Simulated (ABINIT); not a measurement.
# Quasiparticle gap of RbBr (Pm-3m) in ABINIT, part 3 of 3

Wanted: ground state, empty states, screening and self-energy for RbBr (Pm-3m).

ABINIT 10.8.3; LDA and many-body steps on it, plane waves. Known limits of the many-body steps: not at the basis limit; no spin-orbit coupling; coarse k mesh.

So far. Step 4 (Empty states on the mesh, 4×4×4 mesh, 40 bands): On this mesh the gap is 3.673 eV. Step 5 (Screening, 4×4×4 mesh, 36 bands, screening to 87.1 eV): Local fields lower ε∞ by 16 %. On a Γ-centred mesh this coarse the value itself is usually too large, while a short band sum pulls it down.

## 6. Self-energy, 4×4×4 mesh, 36 bands, screening to 87.1 eV

The self-energy is evaluated for the states that the input lists, and the levels follow from it, in one-shot runs by the linearised quasiparticle equation.

This step: G0W0 on LDA, plane waves, norm-conserving pseudopotentials.

run.abi reads:

```
acell 3*1.0 Angstrom
rprim 
  4.126077300000 0.000000000000 0.000000000000
  0.000000000000 4.126077300000 0.000000000000
  0.000000000000 0.000000000000 4.126077300000
ntypat 2
znucl 37 35
natom 2
typat 1 2
xred 
  0.000000000000 0.000000000000 0.000000000000
  0.500000000000 0.500000000000 0.500000000000
pp_dirpath "pseudos"
pseudos "Rb.upf, Br.upf"
ecut 18
ngkpt 4 4 4
nshiftk 1
shiftk 0 0 0
kptopt 1
chksymbreak 0
istwfk *1
occopt 1
irdwfk 1
optdriver 4
nband 36
gwcalctyp 0
ecutsigx 18
symsigma 1
nkptgw 2
kptgw 
  0.5000000000 0.5000000000 0.0000000000
  0.0000000000 0.0000000000 0.0000000000
bdgw 
  6 10
  6 11
ecuteps 3.2
irdscr 1
ppmodel 1
indata_prefix "in"
outdata_prefix "out"
tmpdata_prefix "tmp"
```

Run with:

```bash
OMP_NUM_THREADS=1 mpirun -n 4 abinit run.abi > log
```

Numbers of over 12 decimals in the logs are rounded to 6 here.

The log of the run:

```text
.Version 10.8.3 of ABINIT. v10.8.2 released Aug 2026.

 Symmetries : space group Pm -3 m (#221); Bravais cP (primitive cubic)
[... echo of the input left out ...]
== DATASET  1 ==================================================================
-   mpi_nproc: 4, omp_nthreads: 1 (-1 if OMP is not activated)

--- !DatasetInfo
iteration_state: {dtset: 1, }
dimensions: {natom: 2, nkpt: 10, mband: 36, nsppol: 1, nspinor: 1, nspden: 1, mpw: 1750, }
cutoff_energies: {ecut:  18.0, pawecutdg:  -1.0, }
electrons: {nelect:   1.60000000E+01, charge:   0.00000000E+00, occopt:   1.00000000E+00, tsmear:   1.00000000E-02, }

 SIGMA: Calculation of the GW corrections

 Based on a program developped by R.W. Godby, V. Olevano, G. Onida, and L. Reining.
 Incorporated in ABINIT by V. Olevano, G.-M. Rignanese, and M. Torrent.
.Using double precision arithmetic ; gwpc =  8

[... cell and pseudopotentials left out ...]
--------------------------------------------------------------------------------

 ==== K-mesh for the wavefunctions ====
 Number of points in the irreducible wedge :    10
[... list of points left out ...]
 Together with 48 symmetry operations and time-reversal symmetry
 yields    64 points in the full Brillouin Zone.

 ==== Q-mesh for screening function ====
 Number of points in the irreducible wedge :    10
[... list of points left out ...]
 Together with 48 symmetry operations and time-reversal symmetry
 yields    64 points in the full Brillouin Zone.

 vcoul_init : cutoff-mode = AUXILIARY_FUNCTION
 q-points for optical limit:   1
     1)      0.000010    0.000020    0.000030
 setmesh: FFT mesh size selected  =    30x   30x   30
          total number of points  =        27000

 Number of electrons calculated from density =   16.0000; Expected =   16.0000
 average of density, n =  0.033753
 r_s =    1.9196
 omega_plasma =   17.7219 [eV]

 === KS Band Gaps ===
  >>>> For spin  1
   Minimum direct gap =   3.8318 [eV], located at k-point      :   0.0000  0.0000  0.0000
   Fundamental gap    =   3.6730 [eV], Top of valence bands at :   0.5000  0.5000  0.0000
                                       Bottom of conduction at :   0.0000  0.0000  0.0000
 SIGMA fundamental parameters:
 PLASMON POLE MODEL  1
 number of plane-waves for SigmaX                 1743
 number of plane-waves for SigmaC and W            123
 number of plane-waves for wavefunctions          1743
 number of bands                                    36
 number of independent spin polarizations            1
 number of spinorial components                      1
 number of k-points in IBZ                          10
 number of q-points in IBZ                          10
 number of symmetry operations                      48
 number of k-points in BZ                           64
 number of q-points in BZ                           64
 number of frequencies for dSigma/dE                 9
 frequency step for dSigma/dE [eV]                0.25
 number of omega for Sigma on real axis              0
 max omega for Sigma on real axis  [eV]           0.00
 zcut for avoiding poles [eV]                     0.10

 EPSILON^-1 parameters (SCR file):
 dimension of the eps^-1 matrix on file            123
 dimension of the eps^-1 matrix used               123
 number of plane-waves for wavefunctions          1743
 number of bands                                    36
 number of q-points in IBZ                          10
 number of frequencies                               2
 number of real frequencies                          1
 number of imag frequencies                          1

 matrix elements of self-energy operator (all in [eV])

 Perturbative Calculation

--- !SelfEnergy_ee
iteration_state: {dtset: 1, }
kpoint     : [   0.500,    0.500,    0.000, ]
spin       : 1
KS_gap     :    4.993
QP_gap     :    7.541
Delta_QP_KS:    2.548
data: !SigmaeeData |
     Band     E0 <VxcDFT>   SigX SigC(E0)      Z dSigC/dE  Sig(E)    E-E0       E
        6  -1.140 -12.018 -16.113   2.585   0.808  -0.238 -13.238  -1.219  -2.360
        7  -1.140 -12.018 -16.113   2.585   0.808  -0.238 -13.238  -1.219  -2.360
        8  -0.062 -12.756 -16.559   2.508   0.813  -0.230 -13.808  -1.052  -1.114
        9   4.931  -7.756  -3.282  -2.735   0.860  -0.163  -6.260   1.496   6.427
       10   5.895  -8.394  -3.752  -2.691   0.858  -0.165  -6.719   1.675   7.570

--- !SelfEnergy_ee
iteration_state: {dtset: 1, }
kpoint     : [   0.000,    0.000,    0.000, ]
spin       : 1
KS_gap     :    3.832
QP_gap     :    6.254
Delta_QP_KS:    2.422
data: !SigmaeeData |
     Band     E0 <VxcDFT>   SigX SigC(E0)      Z dSigC/dE  Sig(E)    E-E0       E
        6  -0.221 -12.661 -16.491   2.507   0.813  -0.231 -13.736  -1.075  -1.296
        7  -0.221 -12.661 -16.491   2.507   0.813  -0.231 -13.736  -1.075  -1.296
        8  -0.221 -12.661 -16.491   2.507   0.813  -0.231 -13.736  -1.075  -1.296
        9   3.611  -7.954  -3.630  -2.757   0.859  -0.163  -6.607   1.347   4.958
       10   5.256  -7.801  -3.306  -2.674   0.860  -0.163  -6.235   1.565   6.822
       11   5.256  -7.801  -3.306  -2.674   0.860  -0.163  -6.235   1.565   6.822

== END DATASET(S) ==============================================================
================================================================================

 -outvars: echo values of variables after computation  --------
           etotal      0.0000000000E+00
            nband          36
             nkpt          10
          spgroup         221
 [... the other variables as echoed above ...]

 Calculation completed.
```

Run time: 3.9 s. Hardware: 4 MPI ranks of Arm Neoverse V1, shared host; peak memory 0.4 GiB; 15 s of CPU time.

This step gave:

* G0W0 gap on the points computed: 6.072 eV
* starting gap on the mesh: 3.673 eV
* k of the valence top: 0.5, 0.5, 0
* k of the conduction bottom: 0, 0, 0
* Z at the valence top: 0.813
* Z at the conduction bottom: 0.859
* least direct G0W0 gap on the computed points: 6.254 eV

The gap on the mesh goes from 3.67 eV to 6.07 eV, a correction of +2.40 eV.

Limits: finite bands, cutoff and mesh; no spin-orbit coupling; coarse k mesh. v1 is the top filled band, c1 the lowest empty one. Levels before and after the correction, in eV, zero at the valence-band top of each column:

```csv
,conduction bottom,valence top
Kohn-Sham,3.67,0.00
G0W0,6.07,0.00
```

```csv
,level,energy (eV)
Kohn-Sham,(0.5 0.5 0) v3-v2,-1.078
Kohn-Sham,(0.5 0.5 0) v1,0.000
Kohn-Sham,(0.5 0.5 0) c1,4.993
Kohn-Sham,(0.5 0.5 0) c2,5.957
Kohn-Sham,Γ v3-v1,-0.159
Kohn-Sham,Γ c1,3.673
Kohn-Sham,Γ c2-c3,5.318
G0W0,(0.5 0.5 0) v3-v2,-1.246
G0W0,(0.5 0.5 0) v1,0.000
G0W0,(0.5 0.5 0) c1,7.541
G0W0,(0.5 0.5 0) c2,8.684
G0W0,Γ v3-v1,-0.182
G0W0,Γ c1,6.072
G0W0,Γ c2-c3,7.936
```

## 7. Where the time went

Times are wall times on 4 MPI ranks of Arm Neoverse V1, shared host, good to a factor of about two.

```csv
step,time,share,memory (GiB)
ground state,5.5 s,18 %,0.24
bands along the symmetry lines,7 s,23 %,0.24
empty states on the mesh,6.3 s,21 %,0.23
screening,7.1 s,24 %,0.42
self-energy,3.9 s,13 %,0.4
```

## 8. Results

| Property | Result |
| --- | --- |
| LDA gap | 3.67 eV, indirect |
| G0W0 gap on the mesh | 6.07 eV |
| GW settings | 4×4×4 mesh, 36 bands, screening to 87.1 eV, Godby-Needs plasmon pole |
| known limits | not at the basis limit; no spin-orbit coupling; coarse k mesh |

What this shows: G0W0 moves the gap on the mesh from 3.67 eV to 6.07 eV (+2.40 eV), with Z of 0.81 and 0.86 at the edges. Local fields lower the RPA ε∞ on this mesh from 3.40 to 2.87; a Γ-centred mesh this coarse tends to raise both, most where the direct gap is narrow, while a short band sum lowers them. Only 2 of the mesh's irreducible points were corrected, so a valley elsewhere could overtake. Bands and cutoff are finite, so the gap is not at the basis limit. The miss can reach some tenths of an eV and take either sign; the mesh is an error of its own. In the G0W0 run levels were corrected at 2 k points alone, so a gap called «on the mesh» is the least over those, and an edge elsewhere would be missed. The 4×4×4 mesh is coarse for this cell, which bears on the long-range parts of exchange and screening. The many-body steps are scalar-relativistic: spin-orbit coupling is not in them.

[Paths, hosts, dates, memory and timing lines, banners, echoed tables and standing remarks are left out of the program output.]

[Logs are printed without paths, hosts, clocks, repeated set-up lines and the standing remarks that a program may print on its own settings, such as how far it seeks lower states.]

[Runs of the session that timed out or met a known fault of the program may be left out.]

[Hosts, paths, dates, database ids (printed as entryN), source tags and the programs' standing remarks are cut or masked in the printed files.]

[G0W0 gaps are taken among the corrected bands and points alone; a level outside them can change the order at an edge.]

[Where the unnamed code stands beside ABINIT at settings called matched, ABINIT's density can come from a denser mesh and the files from another edition; pairs whose starting gaps differed by over 0.03 eV were left out, so agreement reads better than it is.]
